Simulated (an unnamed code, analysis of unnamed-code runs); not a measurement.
# V_Ti (−1) in a 54-atom cell of K2TiF6 (P-3m1)

Wanted: the geometry of V_Ti at charge −1 in K2TiF6 (P-3m1), and the states that it brings. We take a cell of 54 host atoms with 1 Ti taken out.

Method: plane-wave PAW DFT, r2SCAN; relaxation and single points of a defect supercell at fixed charge in a uniform background, in the unnamed code.

### 1. The starting structure

The cell holds 53 atoms: 12 K, 5 Ti and 36 F. Its edges and angles: a = 9.876 Å, b = 9.876 Å, c = 9.207 Å, α = 90.0°, β = 90.0°, γ = 120.0°. It derives from K2TiF6 (space group P-3m1). Nearest the centre at fractional (0.333, 0.667, 0.500): F48 at 1.87 Å, F14 at 1.87 Å, F46 at 1.87 Å, F16 at 1.87 Å, F52 at 1.87 Å, F11 at 1.87 Å, K32 at 3.57 Å, K1 at 3.57 Å. The cell carries charge −1.

Coordinates:

```xyz
53
Lattice="8.5531 4.9381 0.0000 -8.5531 4.9381 0.0000 0.0000 0.0000 9.2071" Properties=species:S:1:pos:R:3 pbc="T T T"
K    -5.7020    3.2921    3.2239
K     0.0000    3.2921    3.2239
K     5.7020    3.2921    3.2239
K    -2.8510    1.6460    1.3797
K     2.8510    1.6460    1.3797
K     0.0000    6.5842    1.3797
Ti    0.0000    0.0000    0.0000
Ti   -2.8510    4.9381    0.0000
Ti    2.8510    4.9381    0.0000
F     1.3483    0.7784    3.5605
F    -1.5027    5.7166    3.5605
F     4.1993    5.7166    3.5605
F    -1.3483    0.7784    3.5605
F    -4.1993    5.7166    3.5605
F     1.5027    5.7166    3.5605
F    -2.8510    3.3812    3.5605
F     2.8510    3.3812    3.5605
F     0.0000    8.3193    3.5605
F     0.0000    1.5569    1.0431
F    -2.8510    6.4950    1.0431
F     2.8510    6.4950    1.0431
F    -4.1993    4.1597    1.0431
F     1.5027    4.1597    1.0431
F     7.2048    4.1597    1.0431
F    -7.2048    4.1597    1.0431
F    -1.5027    4.1597    1.0431
F     4.1993    4.1597    1.0431
K    -5.7020    3.2921    7.8275
K     0.0000    3.2921    7.8275
K     5.7020    3.2921    7.8275
K    -2.8510    1.6460    5.9832
K     2.8510    1.6460    5.9832
K     0.0000    6.5842    5.9832
Ti    0.0000    0.0000    4.6036
Ti    2.8510    4.9381    4.6036
F     1.3483    0.7784    8.1640
F    -1.5027    5.7166    8.1640
F     4.1993    5.7166    8.1640
F    -1.3483    0.7784    8.1640
F    -4.1993    5.7166    8.1640
F     1.5027    5.7166    8.1640
F    -2.8510    3.3812    8.1640
F     2.8510    3.3812    8.1640
F     0.0000    8.3193    8.1640
F     0.0000    1.5569    5.6467
F    -2.8510    6.4950    5.6467
F     2.8510    6.4950    5.6467
F    -4.1993    4.1597    5.6467
F     1.5027    4.1597    5.6467
F     7.2048    4.1597    5.6467
F    -7.2048    4.1597    5.6467
F    -1.5027    4.1597    5.6467
F     4.1993    4.1597    5.6467
```

The host's dielectric constants go in as inputs: (2.35, 2.35, 2.30) for the electrons alone, (9.48, 9.48, 10.72) with the ions, from a response run on this crystal (DFPT, PBEsol) at that run's own cell.

The cell's shortest repeat is 9.2 Å.

Spin is on, and the cell's moment is fixed at 1 μB.

### 2. Relaxing the atoms, r2SCAN

Each atom starts 0.05 Å or so off its site in a random direction: a symmetric start keeps its symmetry, and would miss off-centre moves and Jahn–Teller distortions. Forces are taken at the zone centre alone. The cell holds 1 electron more than the neutral one, with a uniform background that keeps it neutral on the whole. The electron count is odd, so at least one spin is unpaired; this run locks the moment at 1 μB.

qm1_M1.relax_smeared/input.yaml

```yaml
crystal:
  lattice:
    - [8.55307385, 4.93811949, 0.0]
    - [-8.55307385, 4.93811949, 0.0]
    - [0.0, 0.0, 4.60356308]
  atoms:
    - { symbol: K, position: [0.0, 0.66666667, 0.70030452] }
    - { symbol: K, position: [0.33333333, 0.33333333, 0.70030452] }
    - { symbol: K, position: [0.66666667, 0.0, 0.70030452] }
    - { symbol: K, position: [0.0, 0.33333333, 0.29969548] }
    - { symbol: K, position: [0.33333333, 0.0, 0.29969548] }
    - { symbol: K, position: [0.66666667, 0.66666667, 0.29969548] }
    - { symbol: Ti, position: [0.0, 0.0, 0.0] }
    - { symbol: Ti, position: [0.33333333, 0.66666667, 0.0] }
    - { symbol: Ti, position: [0.66666667, 0.33333333, 0.0] }
    - { symbol: F, position: [0.15764019, 0.0, 0.77341388] }
    - { symbol: F, position: [0.49097353, 0.66666667, 0.77341388] }
    - { symbol: F, position: [0.82430686, 0.33333333, 0.77341388] }
    - { symbol: F, position: [0.0, 0.15764019, 0.77341388] }
    - { symbol: F, position: [0.33333333, 0.82430686, 0.77341388] }
    - { symbol: F, position: [0.66666667, 0.49097353, 0.77341388] }
    - { symbol: F, position: [0.17569314, 0.50902647, 0.77341388] }
    - { symbol: F, position: [0.50902647, 0.17569314, 0.77341388] }
    - { symbol: F, position: [0.84235981, 0.84235981, 0.77341388] }
    - { symbol: F, position: [0.15764019, 0.15764019, 0.22658612] }
    - { symbol: F, position: [0.49097353, 0.82430686, 0.22658612] }
    - { symbol: F, position: [0.82430686, 0.49097353, 0.22658612] }
    - { symbol: F, position: [0.17569314, 0.66666667, 0.22658612] }
    - { symbol: F, position: [0.50902647, 0.33333333, 0.22658612] }
    - { symbol: F, position: [0.84235981, 0.0, 0.22658612] }
    - { symbol: F, position: [0.0, 0.84235981, 0.22658612] }
    - { symbol: F, position: [0.33333333, 0.50902647, 0.22658612] }
    - { symbol: F, position: [0.66666667, 0.17569314, 0.22658612] }
  supercell: [1, 1, 2]
  defects: [{ vacancy: 34 }]
total_charge: -1
basis:
  ecutwfc: 500
  xc_grid: 2
hamiltonian:
  xc: r2scan
  pseudopotentials: { kind: paw, paw: { folder: soft_1 } }
kpoints:
  mp_grid: { grid: [1, 1, 1] }
magnetization:
  spin_polarized: true
  initial_magnetization: 1
  spin_locking: { lock_magnetization: hard }
scf:
  occupations: { method: fermi_dirac, width: 0.01 }
  max_iter: 100
output:
  forces: true
  charged_corrections: { epsilon: [2.35, 2.35, 2.3], static_epsilon: [9.48, 9.48, 10.72] }
relax:
  f_tol: 0.01
  max_steps: 80
  random_displacement: { amplitude: 0.05, seed: 1939 }
checkpoint:
  write: "../qm1_M1.relax_smeared.run"
  compress: false
  write_wavefunctions: true
  write_every: 100000
```

Run with:

```bash
> dft run input.yaml --threads 4 --pin off --max-ram 11304MiB --backend cpu --events-out ev --progress --plain --runs-dir out
```

Numbers of over 12 decimals in the logs are rounded to 6 here.

The log of the run:

```text
[... repeated set-up lines and file paths are left out, and long positions are rounded to six places ...]
Warning: This run holds its total moment fixed (magnetization.spin_locking.lock_magnetization: hard) and mixes its density by anderson or broyden (scf.mixing.algorithm, typed or taken by auto). [...]
Engine: dft, aarch64-unknown-linux-gnu
Pseudopotentials: kind: paw
Pseudopotential: K, paw, valence charge 9, recommended cutoff 500 eV (meta_gga), soft_1/K.paw
Pseudopotential: Ti, paw, valence charge 12, recommended cutoff 500 eV (meta_gga), soft_1/Ti.paw
Pseudopotential: F, paw, valence charge 7, recommended cutoff 500 eV (meta_gga), soft_1/F.paw
Functional definition: r2SCAN
  parameter k0 = 0.174
  parameter k1 = 0.065
  parameter a1 = 4.9479
  exchange = r2scan_x(k0 = k0, k1 = k1, a1 = a1)
  correlation = r2scan_c
Crystal: 53 atoms, lattice volume = 777.746 Å³
Basis set: ecut = 500 eV, 19761 PW (Γ), exchange–correlation on 150×150×144 points (8 copies of the dense FFT grid, shifted against one another)
Bands: 264, of which v1, the nominal top of the filled ones, is band 211 counted from 1 (210 counted from 0)
Symmetry: 1 space group operations
k-points: 1
Non-local potential: K, projectors of the file, l = 0: 3, l = 1: 2, l = 2: 2
Non-local potential: Ti, projectors of the file, l = 0: 3, l = 1: 2, l = 2: 3, l = 3: 1
Non-local potential: F, projectors of the file, l = 0: 2, l = 1: 2, l = 2: 1
PAW form: soft (Blöchl's): semilocal exchange-correlation on the pseudo side does not see the compensation charge
PAW frozen core: K, regenerated for the run's functional (the file was generated under x = pbe(κ = 0.804, μ = 0.219515), c = pbe(β = 0.066725))
PAW frozen core: Ti, regenerated for the run's functional (the file was generated under x = pbe(κ = 0.804, μ = 0.219515), c = pbe(β = 0.066725))
PAW frozen core: F, regenerated for the run's functional (the file was generated under x = pbe(κ = 0.804, μ = 0.219515), c = pbe(β = 0.066725))
PAW one-centre angular grid: K, 302 points (default); XC on 160 Gauss nodes
PAW one-centre angular grid: Ti, 590 points (default); XC on 160 Gauss nodes
PAW one-centre angular grid: F, 302 points (default); XC on 160 Gauss nodes
Initial density: superposition of atomic densities (chi_scale 0.1, normalization cell, long waves kept (reshape's long-wave potential 0.42 eV rms))
Starting moments: Σ|m| = 1 μB on 53 of 53 sites
Initial wavefunctions: pseudopotential atomic-orbital guess
Functional: x = r2scan, c = r2scan; τ floored in thin density (d = 2e-4 eV/Å³)
SCF iter   1: F=—  HF=-60261.206385 eV  |F-HF|=—  |Δ(HF+E_count)|=         —  Δρ=6.10e-2 (↑5.73e-2 ↓6.10e-2)  dr2=1.04e2  dr2_τ=5.62e-1  dr2_m=8.78e-1  M=1.000 μB ∫|m|=1.933 μB  β_m=1.00  ethr=3.10e-3  ⟨swp⟩=6.0  Hψ=2010  notcnv=0  defer=48
preconditioner: auto → Resta (q_TF=auto, 2.463 Å⁻¹)  ε∞=4.8  [insulator: Δε(μ)=0.074 eV  Ē_g=11.729 eV  σ=0.010 eV  W_gap=0.95  n_scr=198 (ndim 8)  ℏωp=22.9 eV  f_vac=0.001  D(μ)=4.99/eV (n_scr^D=20)  ε∞_Penn≈4.8]
spin=Collinear: Resta preconditioning applied to the charge; magnetization (m = ρ↑ − ρ↓) channel mixes plain (no charge-response kernel on spin).
SCF iter   2: F=—  HF=-60234.878138 eV  |F-HF|=—  |Δ(HF+E_count)|=    2.63e1  Δρ=2.64e-2 (↑2.56e-2 ↓2.64e-2)  dr2=3.04e1  dr2_τ=3.10e-1  dr2_m=3.44e-2  M=1.000 μB ∫|m|=2.120 μB  β_m=1.00  ethr=3.10e-3  ⟨swp⟩=3.0  Hψ=959  notcnv=0  defer=80  κ⁻¹=1.0e0(r=1)
SCF iter   3: F=—  HF=-60234.917187 eV  |F-HF|=—  |Δ(HF+E_count)|=   3.90e-2  Δρ=1.29e-2 (↑1.29e-2 ↓1.28e-2)  dr2=8.17e0  dr2_τ=3.29e-2  dr2_m=1.57e-2  M=1.000 μB ∫|m|=2.171 μB  β_m=1.00  ethr=3.10e-3  ⟨swp⟩=2.0  Hψ=1016  notcnv=0  defer=80  κ⁻¹=3.4e-2(r=2)
SCF iter   4: F=—  HF=-60241.653057 eV  |F-HF|=—  |Δ(HF+E_count)|=    6.74e0  Δρ=9.03e-3 (↑8.58e-3 ↓9.03e-3)  dr2=3.10e0  dr2_τ=1.83e-2  dr2_m=5.95e-2  M=1.000 μB ∫|m|=2.258 μB  β_m=1.00  ethr=1.94e-3  ⟨swp⟩=2.0  Hψ=920  notcnv=0  defer=80  κ⁻¹=1.3e-2(r=3)
SCF iter   5: F=—  HF=-60243.228241 eV  |F-HF|=—  |Δ(HF+E_count)|=    1.58e0  Δρ=7.67e-3 (↑6.46e-3 ↓7.67e-3)  dr2=8.88e-1  dr2_τ=1.28e-2  dr2_m=4.84e-2  M=1.000 μB ∫|m|=2.576 μB  β_m=1.00  ethr=7.36e-4  ⟨swp⟩=3.0  Hψ=960  notcnv=0  defer=80  κ⁻¹=2.5e-3(r=4)
SCF iter   6: F=—  HF=-60243.358774 eV  |F-HF|=—  |Δ(HF+E_count)|=   1.31e-1  Δρ=5.58e-3 (↑5.07e-3 ↓5.58e-3)  dr2=4.67e-1  dr2_τ=6.27e-3  dr2_m=1.89e-2  M=1.000 μB ∫|m|=2.758 μB  β_m=1.00  ethr=2.11e-4  ⟨swp⟩=2.0  Hψ=932  notcnv=0  defer=80  κ⁻¹=1.3e-3(r=5)
SCF iter   7: F=—  HF=-60243.897067 eV  |F-HF|=—  |Δ(HF+E_count)|=         —  Δρ=9.48e-3 (↑8.50e-3 ↓9.48e-3)  dr2=3.40e-1  dr2_τ=1.21e-2  dr2_m=2.81e-1  M=1.000 μB ∫|m|=3.110 μB  β_m=1.00  ethr=1.11e-4  ⟨swp⟩=2.5  Hψ=854  notcnv=0  defer=80  κ⁻¹=1.3e-3(r=5)
SCF iter   8: F=—  HF=-60243.802129 eV  |F-HF|=—  |Δ(HF+E_count)|=   9.49e-2  Δρ=3.04e-3 (↑2.72e-3 ↓3.04e-3)  dr2=6.34e-2  dr2_τ=1.96e-3  dr2_m=3.43e-2  M=1.000 μB ∫|m|=3.139 μB  β_m=1.00  ethr=1.19e-5  ⟨swp⟩=3.0  Hψ=1020  notcnv=0  defer=86  κ⁻¹=1.3e-3(r=5)
SCF iter   9: F=—  HF=-60243.809012 eV  |F-HF|=—  |Δ(HF+E_count)|=   6.88e-3  Δρ=2.29e-3 (↑1.87e-3 ↓2.29e-3)  dr2=5.28e-2  dr2_τ=6.78e-4  dr2_m=9.61e-3  M=1.000 μB ∫|m|=3.156 μB  β_m=1.00  ethr=1.19e-5  ⟨swp⟩=3.0  Hψ=849  notcnv=0  defer=86  κ⁻¹=3.6e-4(r=6)
SCF iter  10: F=—  HF=-60243.814188 eV  |F-HF|=—  |Δ(HF+E_count)|=   5.18e-3  Δρ=1.85e-3 (↑1.54e-3 ↓1.85e-3)  dr2=4.95e-2  dr2_τ=3.09e-4  dr2_m=2.67e-3  M=1.000 μB ∫|m|=3.168 μB  β_m=1.00  ethr=1.19e-5  ⟨swp⟩=2.0  Hψ=846  notcnv=0  defer=86  κ⁻¹=3.5e-5(r=7)
SCF iter  11: F=—  HF=-60243.827955 eV  |F-HF|=—  |Δ(HF+E_count)|=   1.38e-2  Δρ=1.10e-3 (↑1.10e-3 ↓1.08e-3)  dr2=1.61e-2  dr2_τ=2.35e-4  dr2_m=2.10e-3  M=1.000 μB ∫|m|=3.173 μB  β_m=1.00  ethr=1.18e-5  ⟨swp⟩=3.0  Hψ=864  notcnv=0  defer=86  κ⁻¹=1.3e-5(r=8)
SCF iter  12: F=—  HF=-60243.827148 eV  |F-HF|=—  |Δ(HF+E_count)|=   8.07e-4  Δρ=7.90e-4 (↑6.18e-4 ↓7.90e-4)  dr2=6.75e-3  dr2_τ=1.54e-4  dr2_m=5.39e-4  M=1.000 μB ∫|m|=3.185 μB  β_m=1.00  ethr=3.82e-6  ⟨swp⟩=3.5  Hψ=938  notcnv=0  defer=83  κ⁻¹=3.5e-5(r=8)
SCF iter  13: F=—  HF=-60243.831242 eV  |F-HF|=—  |Δ(HF+E_count)|=   4.09e-3  Δρ=5.45e-4 (↑4.66e-4 ↓5.45e-4)  dr2=2.96e-3  dr2_τ=3.62e-5  dr2_m=1.29e-4  M=1.000 μB ∫|m|=3.184 μB  β_m=1.00  ethr=1.60e-6  ⟨swp⟩=2.0  Hψ=828  notcnv=0  defer=83  κ⁻¹=1.3e-4(r=8)
SCF iter  14: F=—  HF=-60243.833258 eV  |F-HF|=—  |Δ(HF+E_count)|=   2.02e-3  Δρ=4.13e-4 (↑3.55e-4 ↓4.13e-4)  dr2=1.55e-3  dr2_τ=1.90e-5  dr2_m=7.32e-5  M=1.000 μB ∫|m|=3.186 μB  β_m=1.00  ethr=7.04e-7  ⟨swp⟩=2.0  Hψ=849  notcnv=0  defer=83  κ⁻¹=4.9e-5(r=8)
[...]
SCF iter   5: F=—  HF=-60246.135793 eV  |F-HF|=—  |Δ(HF+E_count)|=   5.26e-5  Δρ=3.77e-5 (↑3.67e-5 ↓3.77e-5)  dr2=2.09e-5  dr2_τ=4.26e-7  dr2_m=8.99e-8  M=1.000 μB ∫|m|=3.281 μB  β_m=1.00  ethr=2.56e-8  ⟨swp⟩=2.0  Hψ=834  notcnv=0  defer=94  κ⁻¹=3.9e-4(r=4)
SCF iter   6: F=—  HF=-60246.135799 eV  |F-HF|=—  |Δ(HF+E_count)|=   6.10e-6  Δρ=1.81e-5 (↑1.64e-5 ↓1.81e-5)  dr2=5.96e-6  dr2_τ=1.12e-7  dr2_m=5.13e-8  M=1.000 μB ∫|m|=3.281 μB  β_m=1.00  ethr=4.97e-9  ⟨swp⟩=2.0  Hψ=819  notcnv=0  defer=94  κ⁻¹=7.7e-5(r=5)
SCF iter   7: F=—  HF=-60246.135799 eV  |F-HF|=—  |Δ(HF+E_count)|=   3.63e-8  Δρ=6.40e-6 (↑6.19e-6 ↓6.40e-6)  dr2=1.11e-6  dr2_τ=2.14e-8  dr2_m=9.36e-9  M=1.000 μB ∫|m|=3.281 μB  β_m=1.00  ethr=1.42e-9  ⟨swp⟩=2.0  Hψ=834  notcnv=0  defer=94  κ⁻¹=8.4e-6(r=6)
SCF iter   8: F=—  HF=-60246.135799 eV  |F-HF|=—  |Δ(HF+E_count)|=   5.92e-8  Δρ=5.70e-6 (↑4.17e-6 ↓5.70e-6)  dr2=3.32e-7  dr2_τ=9.09e-9  dr2_m=2.80e-8  M=1.000 μB ∫|m|=3.281 μB  β_m=1.00  ethr=2.64e-10  ⟨swp⟩=2.0  Hψ=833  notcnv=0  defer=94  κ⁻¹=6.2e-6(r=7)
SCF iter   9: F=—  HF=-60246.135799 eV  |F-HF|=—  |Δ(HF+E_count)|=   2.56e-7  Δρ=4.11e-6 (↑1.70e-6 ↓4.11e-6)  dr2=1.26e-7  dr2_τ=1.72e-9  dr2_m=2.08e-8  M=1.000 μB ∫|m|=3.281 μB  β_m=1.00  ethr=7.88e-11  ⟨swp⟩=2.0  Hψ=834  notcnv=0  defer=94  κ⁻¹=8.2e-7(r=8)
SCF iter  10: F=—  HF=-60246.135800 eV  |F-HF|=—  |Δ(HF+E_count)|=   8.06e-8  Δρ=2.48e-6 (↑1.41e-6 ↓2.48e-6)  dr2=6.54e-8  dr2_τ=7.58e-10  dr2_m=5.05e-9  M=1.000 μB ∫|m|=3.281 μB  β_m=1.00  ethr=3.00e-11  ⟨swp⟩=2.0  Hψ=835  notcnv=0  defer=94  κ⁻¹=5.8e-6(r=8)
SCF iter  11: F=-60246.135800 eV  HF=-60246.135800 eV  |F-HF|=7.28e-10  |Δ(HF+E_count)|=   4.08e-8  Δρ=1.05e-6 (↑9.85e-7 ↓1.05e-6)  dr2=1.91e-8  dr2_τ=3.95e-10  dr2_m=2.70e-10  M=1.000 μB ∫|m|=3.281 μB  ethr=1.55e-11  ⟨swp⟩=1.0  Hψ=1374  notcnv=0
SCF 11 converged in 11 iterations: F = -60246.135800 eV  dr2 = 1.91e-8
relax step  11: F+E_penalty+E_count = -60246.13579959 eV  Δ(F+E_penalty+E_count) = -4.761e-4 eV  max|allowed force component| = 2.496e-3 eV/Å  Δτ_max = 0.0122 Å  (11 SCF iters, accepted)
NSCF: frozen V_eff on 1 k-points
the band table was solved once a step of the walk had ended and its energy, with any forces and stress, was formed, with the checks that follow a solve (2057 applications of the Hamiltonian). They found nothing against the state; [...]
iter 1 solved again at ethr=3.86e-12 eV; its pass at ethr=3.10e-3 eV (dr2=1.62e-8 eV) is discarded
SCF iter   1: F=—  HF=-60246.135800 eV  |F-HF|=—  |Δ(HF+E_count)|=         —  Δρ=1.03e-6 (↑1.03e-6 ↓9.92e-7)  dr2=1.71e-8  dr2_τ=4.29e-10  dr2_m=1.17e-10  M=1.000 μB ∫|m|=3.281 μB  β_m=1.00  ethr=3.86e-12  ⟨swp⟩=2.0  Hψ=1565  notcnv=0
SCF iter   2: F=-60246.135800 eV  HF=-60246.135800 eV  |F-HF|=2.31e-9  |Δ(HF+E_count)|=  5.17e-10  Δρ=8.98e-7 (↑7.16e-7 ↓8.98e-7)  dr2=1.58e-8  dr2_τ=2.06e-10  dr2_m=2.90e-10  M=1.000 μB ∫|m|=3.281 μB  ethr=3.86e-12  ⟨swp⟩=1.0  Hψ=1166  notcnv=0
SCF 12 converged in 2 iterations: F = -60246.135800 eV  dr2 = 1.58e-8
NSCF: frozen V_eff on 1 k-points
the band table was solved once a step of the walk had ended and its energy, with any forces and stress, was formed, with the checks that follow a solve (1601 applications of the Hamiltonian). They found nothing against the state; [...]
SCF converged after 2 iterations
Stability not checked: this state was not tested for a lower state beside it, because the mixer in use, unlike msr1, does not test its closes by its own steps (another_mixer; see scf.mixing.algorithm and scf.lower_state_search)
Magnetization: 1.0000 μB (211.0000 up, 210.0000 down)
Absolute magnetization: 3.2880 μB (∫|ρ↑−ρ↓|, with the PAW one-centre terms)
Spin contamination: 1.0149 ħ² per cell (⟨S²⟩ above its minimum at these occupations)
Per-site moments (μB) at R_I (Å): [(0.00166667, 1.068260), (-0.00181179, 1.041282), (0.000197328, 1.080766), [... 50 left out ...]
Free energy (F): -60246.135800 eV
Harris-Foulkes:  -60246.135800 eV  (|F-HF|=2.31e-9)
Internal energy: -60246.135800 eV  (E = F + TS)
E sigma→0 (E₀):  -60246.135800 eV
Fermi energy:    2.840736 (↑ 2.701549, ↓ 2.929817) eV
--- Per-component energies (eV) ---
  E_band       = -4269.527446
  E_kinetic    = 11612.383556
  E_local      = -35911.771142  (includes V_loc(G=0)·N_el)
  E_nonlocal   = 3546.003728
  E_hartree    = 13513.366298
  E_xc         = -4941.162686
  E_vxc        = -7115.954471  (∫ρ·V_xc dr)
  E_paw        = -22155.607370  (= ΣΔE_a)
  E_vpaw       = -3916.150806  (= ΣTr[D̂ρ^β])
  E_aug_tail   = 0.010243  (compensation charges beyond the density's cutoff)
  E_vtau       = 489.218942  (kinetic-family band-sum trace: ∫τ·v_τ [+ j·A + Jᵃ·Aᵃ] dr)
  E_ewald      = -25904.606821
  E_core_change = -4.751606  (= ΣΔE_core)
  E_smearing   = -0.000000  (= −TS)
  E_closure    = 0.000000  (closes the sum)
  E_deformation_potential = -12.822391  (in the stress; not in F)
  Σ components = -60246.135800   (vs F -60246.135800, Δ=0.00e0)
--- Forces (eV/Å), atoms counted from 1 ---
  atom   1  K      0.00012284     0.00115661     0.00175303
  atom   2  K      0.00024725     0.00005649     0.00135233
  atom   3  K     -0.00113471    -0.00128092    -0.00040774
  [... 7 atoms left out ...]
  atom  11  F      0.00060923     0.00200306    -0.00019187
  [... 2 atoms left out ...]
  atom  14  F     -0.00036882     0.00060427    -0.00240536
  [... 1 atom left out ...]
  atom  16  F     -0.00064326    -0.00033795    -0.00015976
  [... 15 atoms left out ...]
  atom  32  K     -0.00023971    -0.00063227    -0.00118532
  [... 13 atoms left out ...]
  atom  46  F      0.00085927     0.00059275     0.00074972
  [... 1 atom left out ...]
  atom  48  F      0.00135421    -0.00124677     0.00207129
  [... 3 atoms left out ...]
  atom  52  F     -0.00018862    -0.00201480     0.00017097
  [... 1 atom left out ...]
  max |Σ_I F_I| component: 3.80e-3 eV/Å
--- Charged-cell corrections in eV (Makov–Payne, q = -1.000 e, ε = [9.480, 9.480, 10.720]) ---
  F (periodic)     = -60246.135800  (uncorrected; the corrections below are reported, never added to it)
  E_corr1          = +0.226522  (monopole, q²α_M/2ε̄L, of the cell on which ε is isotropic)
  F Makov-Payne    = -60245.909277  (F + E_corr1; no measured alignment; for a localised charge, not one spread in a band: unchecked)
  no potential alignment in this run, which stands beside a crystal: run the host's input off dft write-host-input, and read the two finished runs by dft place-levels (neither reads a slab, a wire or a sheet, whose cell leaves a vacuum)
--- Band table (eV) ---
  k-point 0 ↑: bands = ["-56.7435", "-56.7194", "-56.7072", "-56.6460", [... 256 left out ...] "13.1845", "13.3186", "13.3355", "13.3711"]
  k-point 0 ↓: bands = ["-56.7428", "-56.7194", "-56.7072", "-56.6456", [... 256 left out ...] "13.1957", "13.3211", "13.3329", "13.3819"]
--- Relaxed structure (11 steps of the walk, 10 accepted, 0 SCFs on fresh bases) ---
  F+E_penalty+E_count = -60246.13579959 eV   max|allowed force component| = 2.496e-3 eV/Å
  atoms:
    - { symbol: K, position: [0.005278, 0.671837, 0.344937] }
    - { symbol: K, position: [0.340000, 0.325769, 0.351923] }
    - { symbol: K, position: [0.596610, -0.074573, 0.392371] }
    [... 7 atoms left out ...]
    - { symbol: F, position: [0.457007, 0.618923, 0.351767] }
    [... 2 atoms left out ...]
    - { symbol: F, position: [0.298409, 0.837689, 0.420218] }
    [... 1 atom left out ...]
    - { symbol: F, position: [0.222696, 0.505623, 0.359110] }
    [... 15 atoms left out ...]
    - { symbol: K, position: [0.329343, -0.004039, 0.654367] }
    [... 13 atoms left out ...]
    - { symbol: F, position: [0.495334, 0.778206, 0.640147] }
    [... 1 atom left out ...]
    - { symbol: F, position: [0.163488, 0.702930, 0.579163] }
    [... 3 atoms left out ...]
    - { symbol: F, position: [0.382285, 0.543894, 0.647670] }
    [... 1 atom left out ...]
```

Run time: 6 min. Hardware: 4 threads of Arm Neoverse V1, shared host; peak memory 2.1 GiB.

(Continued in part 2 of 2.)

[Logs are printed without paths, hosts, clocks, repeated set-up lines and the standing remarks that a program may print on its own settings, such as how far it seeks lower states.]

[Hosts, paths, dates, database ids (printed as entryN), source tags and the programs' standing remarks are cut or masked in the printed files.]

[A defect's name tells the site on which it was built; relaxed atoms can leave that site.]

[For some hosts the program warned that the k-mesh of the response run may be too coarse for force constants and the static dielectric constant; such warnings are not shown here.]
